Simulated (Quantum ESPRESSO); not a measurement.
## AlN: heat capacity C_V against temperature, fitted and tested on a withheld row

System: AlN, 1 Al and 1 N in the cell, space group F-43m. Cell as run: a = 3.112, b = 3.112, c = 3.112 Å, angles 60.0, 60.0, 60.0°, 2 atoms. From the study “AlN (F-43m): phonons by linear response”.

Method: DFT PBE, scalar-relativistic, plane waves, PseudoDojo norm-conserving pseudopotentials (Quantum ESPRESSO 7.5). Settings shared by all rows: cutoff 92 Ry, 12×12×12 k-mesh, fixed occupations, 4×4×4 q-mesh, acoustic sum rule “crystal”, DOS mesh 18×18×18. These are harmonic frequencies at zero temperature: anharmonic shifts and linewidths and thermal expansion are left out. The structure comes from a database and need not be the phase that is stable at ambient conditions.

Harmonic thermodynamic functions per atom, summed over the density of states scaled to three modes an atom; melting is ignored.

Results; the value marked ? is withheld:

```tsv
temperature (K)	heat capacity C_V (J/mol-atom/K)
0	0.00
50	0.43
100	2.99
200	10.00
300	15.40
400	18.65
500	20.57
600	21.76
700	22.54
800	23.06
900	?
1000	23.71
```

**Question.** Fit the rows given and predict the heat capacity C_V at temperature = 900 K.

**Law.** At high temperature the harmonic heat capacity approaches 3R as C_V = 3R (1 − Θ²/20T²), a straight line in 1/T², with Θ the second-moment Debye temperature. Only rows above 0.85 × 3R are used. In symbols, C_V = c0 + c1 (10⁴/T²), with heat capacity C_V in J/mol-atom/K.

**Fit.** Least squares on 4 rows: the means are 0.0184528 for 10⁴/T² and 22.7675 for the value; the sums about the means are Sxx = 1.7023e-4 and Sxy = -0.0186338. So c1 = Sxy/Sxx = -109.464 and c0 = 22.7675 − c1 × 0.0184528 = 24.7874.

```tsv
temperature (K)	10⁴/T²	computed	fit	computed − fit
600	0.027778	21.76	21.747	0.013
700	0.020408	22.54	22.553	-0.013
800	0.015625	23.06	23.077	-0.017
1000	0.01	23.71	23.693	0.017
```

The intercept, 24.79, stands against 3R = 24.94 J/(mol K). From the slope, Θ = √(−20 × 10⁴ c1 / c0) = 940 K. The 1/T⁴ term that the line leaves out flattens the slope, so this Θ is somewhat low.

**Prediction.** At temperature = 900 K, 10⁴/T² = 0.012346, so the law predicts 23.436 J/mol-atom/K. The computed value is 23.44 J/mol-atom/K, within one unit of its last digit of the prediction. The row lies between fitted rows, so this is an interpolation. The miss is of the size of the rounding of the printed values.

Measured cost of this study's runs, whether or not they are used above (PBE, AlN, 2 atoms, k-mesh 12×12×12, cutoff 92 Ry), on shared hosts:

| program | run | q-mesh | hardware | wall time |
| --- | --- | --- | --- | --- |
| Quantum ESPRESSO's pw.x | SCF | – | 4 MPI ranks of Arm Neoverse V1 | 7.6 s |
| Quantum ESPRESSO's ph.x | phonons by linear response | 4×4×4 | 4 MPI ranks of Arm Neoverse V1 | 48 min |
| Quantum ESPRESSO's matdyn.x | phonon density of states | 4×4×4 | 1 thread of Arm Neoverse V1 | 12 s |

Each time is that of one step. Some steps read the files of earlier runs, which need not all be listed here.

[Host names and launcher messages were left out of these logs when they were recorded.]

[Logs are printed without paths, hosts, clocks, repeated set-up lines and the standing remarks that a program may print on its own settings, such as how far it seeks lower states.]

[Hosts, paths, dates, database ids (printed as entryN), source tags and the programs' standing remarks are cut or masked in the printed files.]
